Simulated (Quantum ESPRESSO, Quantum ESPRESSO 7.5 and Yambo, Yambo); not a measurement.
**Excitons of SnTe (Fm-3m): kernels and approximations**

Aim: the absorption spectrum of SnTe (Fm-3m) with electron-hole interaction, and what each part of the kernel does.

Method: PBE and many-body steps on it, plane waves, in Quantum ESPRESSO 7.5 and Yambo 5.3.0.

The database entry behind the starting cell differs from later determinations by our own check (about 0.3 % short), so it need not match the best structure at ambient conditions.

## Step 1: Starting point

The structure is cubic, space group Fm-3m (No. 225). Conventional cell: a = 6.302 Å, b = 6.302 Å, c = 6.302 Å, α = 90.00°, β = 90.00°, γ = 90.00°. Sn has 6 Te at 3.15 Å nearest. Nearest to Te lie 6 Sn at 3.15 Å. Farther neighbours and most contacts between anions are not listed.

The cell and positions come from the Crystallography Open Database and are kept as given unless a step says otherwise.

## Step 2: Empty states on the mesh, 4×4×4 mesh, 230 bands

This step: Quantum ESPRESSO 7.5; DFT, PBE with spin-orbit coupling, plane waves, norm-conserving pseudopotentials.

The sums over transitions need many empty states on a uniform mesh; this step solves for them.

pw.in reads:

```
&control
  calculation = 'nscf'
  prefix = 'x'
  outdir = 'o'
  pseudo_dir = 'pseudo'
/
&system
  ibrav = 0
  nat = 2
  ntyp = 2
  ecutwfc = 88.0
  nbnd = 230
  force_symmorphic = .true.
  noncolin = .true.
  lspinorb = .true.
/
&electrons
  conv_thr = 1e-9
  electron_maxstep = 80
  diago_full_acc = .true.
  diago_thr_init = 5e-6
/
ATOMIC_SPECIES
  Sn 118.71 Sn.upf
  Te 127.6 Te.upf
CELL_PARAMETERS angstrom
  -0.0000000000 3.1508500000 3.1508500000
  3.1508500000 -0.0000000000 3.1508500000
  3.1508500000 3.1508500000 -0.0000000000
ATOMIC_POSITIONS crystal
  Sn 0.0000000000 0.0000000000 0.0000000000
  Te 0.5000000000 0.5000000000 0.5000000000
K_POINTS automatic
  4 4 4 0 0 0
```

Command:

```bash
$ OMP_NUM_THREADS=1 mpirun -n 4 pw.x -nk 4 -in pw.in > pw.out
```

Output:

```text
Program PWSCF v.7.5 starts

     This program is part of the open-source Quantum ESPRESSO suite
     for quantum simulation of materials; please cite
         "P. Giannozzi et al., J. Phys.:Condens. Matter 21 395502 (2009);
         "P. Giannozzi et al., J. Phys.:Condens. Matter 29 465901 (2017);
         "P. Giannozzi et al., J. Chem. Phys. 152 154105 (2020);
     in publications or presentations arising from this work. More details at

     Atomic positions and unit cell read from directory:
     o/x.save/

     Message from routine setup:
[...]
27.8555  27.8555  28.4479  28.4479  28.7426  28.7426  30.3864  30.3864
     [... 17 further rows ...]
    74.4256  74.4256  74.4934  74.4934  74.9697  74.9697  74.9975  74.9975
    77.8340  77.8340  79.1395  79.1395  79.5603  79.5603

          k = 0.3536 0.0000 0.0000 (  5862 PWs)   bands (ev):

     [... further k-points ...]

     highest occupied, lowest unoccupied level (ev):    11.3645   11.6283

     XML data file, pseudopotentials, collected wavefunctions

=------------------------------------------------------------------------------=
   JOB DONE.
=------------------------------------------------------------------------------=
```

Elapsed: 73 s, on 4 MPI ranks of Arm Neoverse V1, shared host; peak memory 1.2 GiB.

This step gave:

```
gap                                                           : 0.2638 eV
k of the valence top                                          : 0, 0, -0.5
k of the conduction bottom                                    : 0, 0, -0.5
least direct gap                                              : 0.2638 eV
k points computed                                             : 8
lowest point of the top converged band, above the valence top : 63.7488 eV
```

On this mesh the gap is 0.264 eV.

The density comes from a self-consistent run that is not shown, made with spin-orbit coupling and fully relativistic files.

## Step 3: Conversion and set-up

This step: Yambo 5.3.0; conversion and set-up on PBE with spin-orbit coupling, plane waves, norm-conserving pseudopotentials.

The states are converted to the many-body program's format and the q mesh is built.

Command:

```bash
$ (cd o/x.save; p2y > p2y.log; mv SAVE ../..); yambo > setup.log
```

Output:

```text
 Yambo, version 5.3.0

 [02] CORE Variables Setup
 =========================

  [02.01] Unit cells
  ==================

  Cell kind             :  FCC
  Atoms in the cell     :  Sn  Te
  number of Sn atoms    :  1
  number of Te atoms    :  1

  List of atomic masses
  Mass of Sn    :  118.7100
  Mass of Te    :  127.6000

  List of atomic coordinates    : [cc]
  Sn1       :  0.000000  0.000000  0.000000  order 1
  Te1       :  5.954244  5.954244  5.954244  order 2

  Alat factors          :  5.954244  5.954244  5.954244 [a.u.]
  Direct lattice volume :  422.1918 [a.u.]
[...]
==========================================

 IBZ Q-points                                      :   8
 BZ  Q-points                                      :   64

 K/Q-points units:
 rlu = crystal or reduced units; cc = cartesian coordinates; iku = interal k-units

 Q [1]          [rlu]:  0.000000  0.000000  0.000000
 Q [2]          [rlu]:  0.78548E-18  0.78548E-18  0.25000
 Q [3]          [rlu]: -0.15710E-17 -0.15710E-17 -0.50000
[...]
Q [7]          [rlu]: -0.49919E-17 -0.50000     -0.50000
 Q [8]          [rlu]:  0.250000 -0.500000 -0.250000

  [03.01] X indexes
  =================

   [03.01.01] Sigma indexes
   ========================

 [06] Game Over & Game summary
```

## Step 4: Screening and self-energy, 4×4×4 mesh, 230 bands, screening to 149.7 eV

G0W0 replaces the xc potential by the self-energy, built once from these orbitals. Only a window of levels is corrected, while the sums run over the empty bands that the input names.

This step: G0W0 on PBE with spin-orbit coupling, plane waves, norm-conserving pseudopotentials.

gw1.in reads:

```
HF_and_locXC
gw0
dyson
ppa
em1d
rim_cut
RandQpts= 1000000
RandGvec= 1 RL
EXXRLvcs= 88 Ry
VXCRLvcs= 352 Ry
Chimod= "HARTREE"
% BndsRnXp
 1 | 230 |
%
NGsBlkXp= 11 Ry
% LongDrXp
 1 | 1 | 1 |
%
% GbndRnge
 1 | 230 |
%
DysSolver= "n"
ExtendOut
PPAPntXp= 27.21138 eV
% QPkrange
 3 | 3 | 43 | 50 |
 1 | 1 | 43 | 50 |
%
```

Command:

```bash
$ OMP_NUM_THREADS=2 mpirun -n 2 yambo -F gw1.in -J gw1 -C gw1 > gw1.log
```

Output:

```text
 Yambo, version 5.3.0

 [02] CORE Variables Setup
 =========================

  [... cell, symmetries and grids as in the set-up ...]

  [02.05] Energies & Occupations
  ==============================

  [X] === General ===
  [X] Electronic Temperature                        :  0.000000  0.000000 [eV K]
  [X] Bosonic    Temperature                        :  0.000000  0.000000 [eV K]
  [X] Finite Temperature mode                       : no
  [X] El. density                                   :  0.73527E+24 [cm-3]
[...]
QP @ state[ 1 ] b range                          :   43   50
   QP @ state[ 2 ] K range                          :  3  3
   QP @ state[ 2 ] b range                          :   43   50
   GF energies kind                                 : Perdew, Burke & Ernzerhof(X)+Perdew, Burke & Ernzerhof(C)
   GF WF`s kind                                     : Perdew, Burke & Ernzerhof(X)+Perdew, Burke & Ernzerhof(C)
   Xs energies kind                                 : Perdew, Burke & Ernzerhof(X)+Perdew, Burke & Ernzerhof(C)
   Xs WF`s kind                                     : Perdew, Burke & Ernzerhof(X)+Perdew, Burke & Ernzerhof(C)

 [11] Game Over & Game summary
```

Numbers from this step:

* G0W0 gap on the points computed: 0.3515 eV
* starting gap on the mesh: 0.2638 eV
* k of the valence top: 0, 0, -0.5
* k of the conduction bottom: 0, 0, -0.5
* least direct G0W0 gap on the computed points: 0.3515 eV

The gap on the mesh goes from 0.26 eV to 0.35 eV, a correction of +0.09 eV.

The gap opens by 0.088 eV; the next steps shift the empty bands rigidly by 0.088 eV.

## Step 5: Excitons

Optical absorption needs the electron-hole interaction, solved here in a basis of vertical transitions on the mesh.

This step: Bethe-Salpeter equation on PBE with a scissors shift with spin-orbit coupling, plane waves, norm-conserving pseudopotentials.

bse3.in reads:

```
optics
bss
bse
em1s
dipoles
rim_cut
RandQpts= 1000000
RandGvec= 1 RL
Chimod= "HARTREE"
BSKmod= "SEX"
BSEmod= "resonant"
BSSmod= "d"
BSENGexx= 30 Ry
BSENGBlk= 6 Ry
% BSEQptR
 1 | 1 |
%
% BSEBands
 41 | 52 |
%
% BEnRange
 0 | 5 | eV
%
% BDmRange
 0.1 | 0.1 | eV
%
BEnSteps= 101
% BLongDir
 1 | 0 | 0 |
%
% BndsRnXs
 1 | 130 |
%
NGsBlkXs= 6 Ry
% LongDrXs
 1 | 1 | 1 |
%
% KfnQP_E
 0.088 | 1.0 | 1.0 |
%
WRbsWF
```

Command:

```bash
$ OMP_NUM_THREADS=2 mpirun -n 2 yambo -F bse3.in -J bse3 -C bse3 > bse3.log
```

Output:

```text
 Yambo, version 5.3.0

 [02] CORE Variables Setup
 =========================

  [... cell, symmetries and grids as in the set-up ...]

  [02.05] Energies & Occupations
  ==============================

  [X] === General ===
  [X] Electronic Temperature                        :  0.000000  0.000000 [eV K]
  [X] Bosonic    Temperature                        :  0.000000  0.000000 [eV K]
  [X] Finite Temperature mode                       : no
  [X] El. density                                   :  0.73527E+24 [cm-3]
  [X] Fermi Level                                   :  11.36445 [eV]

  [X] === Gaps and Widths ===
  [X] Conduction Band Min                           :  0.263850 [eV]
  [X] Valence Band Max                              :  0.000000 [eV]
  [X] Filled Bands                                  :   46
  [X] Empty Bands                                   :   47  230
  [X] Direct Gap                                    :  0.263850 [eV]
  [X] Direct Gap localized at k                     :  3
  [X] Indirect Gap                                  :  0.263850 [eV]
  [X] Indirect Gap between kpts                     :  3  3
  [X] Last valence band width                       :  3.416809 [eV]
  [X] 1st conduction band width                     :  2.640393 [eV]

 [03] Transferred momenta grid and indexing
 ==========================================

 [BZ sampling] Q-grid is User defined and/or read from the database

 IBZ Q-points                                      :   8
 BZ  Q-points                                      :   64

 K/Q-points units:
 rlu = crystal or reduced units; cc = cartesian coordinates; iku = interal k-units

 Q [1]          [rlu]:  0.000000  0.000000  0.000000
 Q [2]          [rlu]:  0.78548E-18  0.78548E-18  0.25000
 Q [3]          [rlu]: -0.15710E-17 -0.15710E-17 -0.50000
 Q [4]          [rlu]:  0.24960E-17  0.25000      0.25000
 Q [5]          [rlu]:  0.87758E-16  0.25000      0.50000
 Q [6]          [rlu]: -0.15710E-17  0.25000     -0.25000
 Q [7]          [rlu]: -0.49919E-17 -0.50000     -0.50000
 Q [8]          [rlu]:  0.250000 -0.500000 -0.250000

  [03.01] X + BSE indexes
  =======================

   [03.01.01] Sigma indexes
   ========================

 [04] Coloumb potential Random Integration (RIM)
 ===============================================

  [04.01] RIM initialization
  ==========================

  * Diagonal components only detected *

  8 x (sBL volume)        :  0.073441 [a.u.]
  sBZ random points       :  1000000
  Points outside the sBZ  :   7987327
  RL volume               :  0.587530 [a.u.]
  Integrated volume       :  0.588462 [a.u.]

  [04.02] RIM integrals
  =====================

  Gamma point sphere radius             :  0.075962 [a.u.]
  Points outside the sphere             :   799513
  [Int_sBZ(q=0) 1/q^2]*(Vol_sBZ)^(-1/3) =:  7.764325
                                 should be <:  7.795600

  Summary of Coulomb integrals for non-metallic bands |Q|[au] RIM/Bare

  Q [1] 0.100000E-4 0.995988 * Q [2] 0.228467 1.065884
  Q [4] 0.263811 1.064776 * Q [6] 0.373085 1.027759
  Q [5] 0.437481 1.020378 * Q [3] 0.456934 1.018308
  Q [7] 0.527622 1.014848 * Q [8] 0.589900 1.011804

 [05] External/Internal QP corrections
 =====================================

 [QP_apply] Action to be applied: USER defined scissor

  [05.01]  QP corrections report
  ==============================

  [K+QP] === General ===
  [K+QP] Electronic Temperature                     :  0.000000  0.000000 [eV K]
  [K+QP] Bosonic    Temperature                     :  0.000000  0.000000 [eV K]
  [K+QP] Finite Temperature mode                    : no
  [K+QP] El. density                                :  0.73527E+24 [cm-3]
  [K+QP] Fermi Level                                :  0.000000 [eV]

  [K+QP] === Gaps and Widths ===
  [K+QP] Conduction Band Min                        :  0.351850 [eV]
  [K+QP] Valence Band Max                           :  0.000000 [eV]
  [K+QP] Filled Bands                               :   46
  [K+QP] Empty Bands                                :   47  230
  [K+QP] Direct Gap                                 :  0.351850 [eV]
  [K+QP] Direct Gap localized at k                  :  3
  [K+QP] Indirect Gap                               :  0.351850 [eV]
  [K+QP] Indirect Gap between kpts                  :  3  3
  [K+QP] Last valence band width                    :  3.416809 [eV]
  [K+QP] 1st conduction band width                  :  2.640393 [eV]

  [coarse-grid] Minimum Bare Gap        [ev]:  0.263850
  [coarse-grid] Minimum Gap Correction  [ev]:  0.088000

  Eqp @ K [1]
  -159.5197 -159.5197 -129.7487 -129.7487 -116.3352 -116.3352 -106.6265 -106.6265
  -106.6265 -106.6265  -90.8014  -90.8014  -83.2360  -83.2360  -83.2360  -83.2360
  -37.79250 -37.79250 -37.79250 -37.79250 -36.32919 -36.32919 -36.32919 -36.32919
  -36.32698 -36.32698 -22.39974 -22.39974 -22.39974 -22.39974 -21.36319 -21.36319
  -21.36319 -21.36319 -21.36019 -21.36019 -12.68220 -12.68220  -4.55306  -4.55306
  -2.601955 -2.601955 -1.760780 -1.760780 -1.760780 -1.760780  2.992243  2.992243
[...]
Eqp @ K [2]
[...]
Eqp @ K [3]
[...]
Eqp @ K [4]
[...]
Eqp @ K [5]
[...]
[... 2 further k-points ...]
  Eqp @ K [8]
[...]
16.75401  16.75401  16.94947  16.94947  17.77163  17.77163  18.42952  18.42952
   19.48035  19.48035  19.51562  19.51562  19.52968  19.52968  19.53297  19.53297
   20.80092  20.80092  20.80895  20.80895  23.94111  23.94111  23.98655  23.98655

 [06] Dipoles
 ============

  [06.01] Setup: observables and procedures
  =========================================

  [WARNING] [x,Vnl] slows the Dipoles computation. To neglect it rename the ns.kb_pp file

  [WARNING] [r,Vnl^pseudo] included in position and velocity dipoles.

  [WARNING] In case H contains other non local terms, these are neglected

 [07] Static Dielectric Matrix
 =============================

 [WR./bse3//ndb.em1s]------------------------------------------------------------
  Brillouin Zone Q/K grids (IBZ/BZ)                :    8   64    8   64
  RL vectors                                       :   7119 [WF]
  Coulomb cutoff potential                         : none
  Electronic Temperature                           :  0.000000 [K]
  Bosonic    Temperature                           :  0.000000 [K]
  Static diel. fun.  energies                      : Perdew, Burke & Ernzerhof(X)+Perdew, Burke & Ernzerhof(C)
  wavefunctions                                    : Perdew, Burke & Ernzerhof(X)+Perdew, Burke & Ernzerhof(C)
  Global Gauge                                     : length
  X matrix size                                    :  137
  X band range                                     :    1  130
  X e/h energy range                               : -1.000000 -1.000000 [eV]
  X Time ordering                                  : T
  X Hxc Kernel                                     : HARTREE
  X Drude frequency                                :  0.000000  0.000000
  X poles                                          :  100.0000 [o/o]
  RL vectors in the sum                            :   7119
  [r,Vnl] included                                 : yes
  Field direction                                  :  0.577350E-5  0.577350E-5  0.577350E-5
  BZ energy Double Grid                            : no
  BZ energy DbGd points                            : 0
  BZ Q point size factor                           : -1.000000
  X Optical Averaged directions                    : none

 [08] Bethe Salpeter Equation driver
 ===================================

  [08.01] Bethe Salpeter Equation @q1
  ===================================

   [08.01.01] Transition pre-analysis @q1
   ======================================

   [08.01.02] Transition Groups build-up @q1
   =========================================

   [BSK] Transition groups (total):  16
   [BSK] Size (resonant):  2304
   [BSK]         (total):  2304
   [BSK] N. of matrices :  1

   [08.01.03] Loading Dipoles @q1
   ==============================

   [08.01.04] Independent Particles properties @q1
   ===============================================

   ==========================================================

   [BSE] Exchange components :  1243
   [BSE] Correlation components :   137   459

    [08.01.05.01] Screened interaction header I/O
    =============================================

    [08.01.05.02] Main kernel loop
    ==============================

    [08.01.05.03] Wave-Function Phases
    ==================================

    [BSE] WF phases found       :  19.01042 [o/o]

   [08.01.06] BSE solver(s) @q1
   ============================

   [08.01.07] Diago Solver @q1
   ===========================

 [11] Game Over & Game summary
```

This step gave:

```
transitions in the window                                      : 2304
direct gap of the transition levels                            : 0.3518 eV
lowest state                                                   : 0.3278 eV
first strong exciton (over a fiftieth of the strongest listed) : 0.3383 eV
binding of the lowest state below the direct gap               : 0.02405 eV
Coulomb term of one mesh cell                                  : 0.008954 eV
```

The lowest state lies at 0.328 eV, 0.024 eV under the direct gap.

Lines within 3 meV are set at the lowest of them, and the highest group, which the list may cut short, is left out. Exciton lines, with heights relative to the strongest:

| position (eV) | lines merged | strength, relative |
| --- | --- | --- |
| 0.328 | 1 | 0.0 |
| 0.338 | 3 | 100 |
| 0.349 | 8 | 0.0 |
| 0.363 | 1 | 0.0 |
| 0.370 | 3 | 3.7 |
| 0.496 | 3 | 0.0 |

The ε₂ has structure finer than the step of the table below, so its rows give means over 0.2 eV, whole bins alone (the curve runs from 0 to 5 eV). Peaks (eV: height): BSE 0.35: 548, 1.75: 114; no electron-hole interaction 0.35: 556, 1.80: 102.

Field along x; broadening 0.1 eV; transition window only. Limits: finite bands, cutoff and mesh; screening runs away on this mesh. The ε₂ by photon energy; means over each step:

| photon energy (eV) | BSE | no electron-hole interaction |
| --- | --- | --- |
| 0.2 | 226 | 202 |
| 0.4 | 381 | 400 |
| 0.6 | 82.1 | 89.7 |
| 0.8 | 27.9 | 29.3 |
| 1.0 | 15.2 | 15.6 |
| 1.2 | 11.9 | 11.8 |
| 1.4 | 14.8 | 13.9 |
| 1.6 | 43.1 | 37.0 |
| 1.8 | 98.3 | 93.5 |
| 2.0 | 46.4 | 53.6 |
| 2.2 | 19.2 | 22.0 |
| 2.4 | 14.0 | 14.6 |
| 2.6 | 14.0 | 14.7 |
| 2.8 | 15.6 | 17.9 |
| 3.0 | 14.3 | 15.1 |
| 3.2 | 8.88 | 8.51 |
| 3.4 | 11.6 | 11.4 |
| 3.6 | 6.90 | 7.24 |
| 3.8 | 3.68 | 3.84 |
| 4.0 | 2.85 | 3.05 |
| 4.2 | 5.52 | 5.92 |
| 4.4 | 3.09 | 3.22 |
| 4.6 | 1.54 | 1.60 |
| 4.8 | 2.02 | 2.22 |

(Continued in part 2 of 3.)

[Paths, hosts, dates, memory and timing lines, banners, echoed tables and standing remarks are left out of the program output.]

[Logs are printed without paths, hosts, clocks, repeated set-up lines and the standing remarks that a program may print on its own settings, such as how far it seeks lower states.]

[Runs of the session that timed out or met a known fault of the program may be left out.]

[Hosts, paths, dates, database ids (printed as entryN), source tags and the programs' standing remarks are cut or masked in the printed files.]
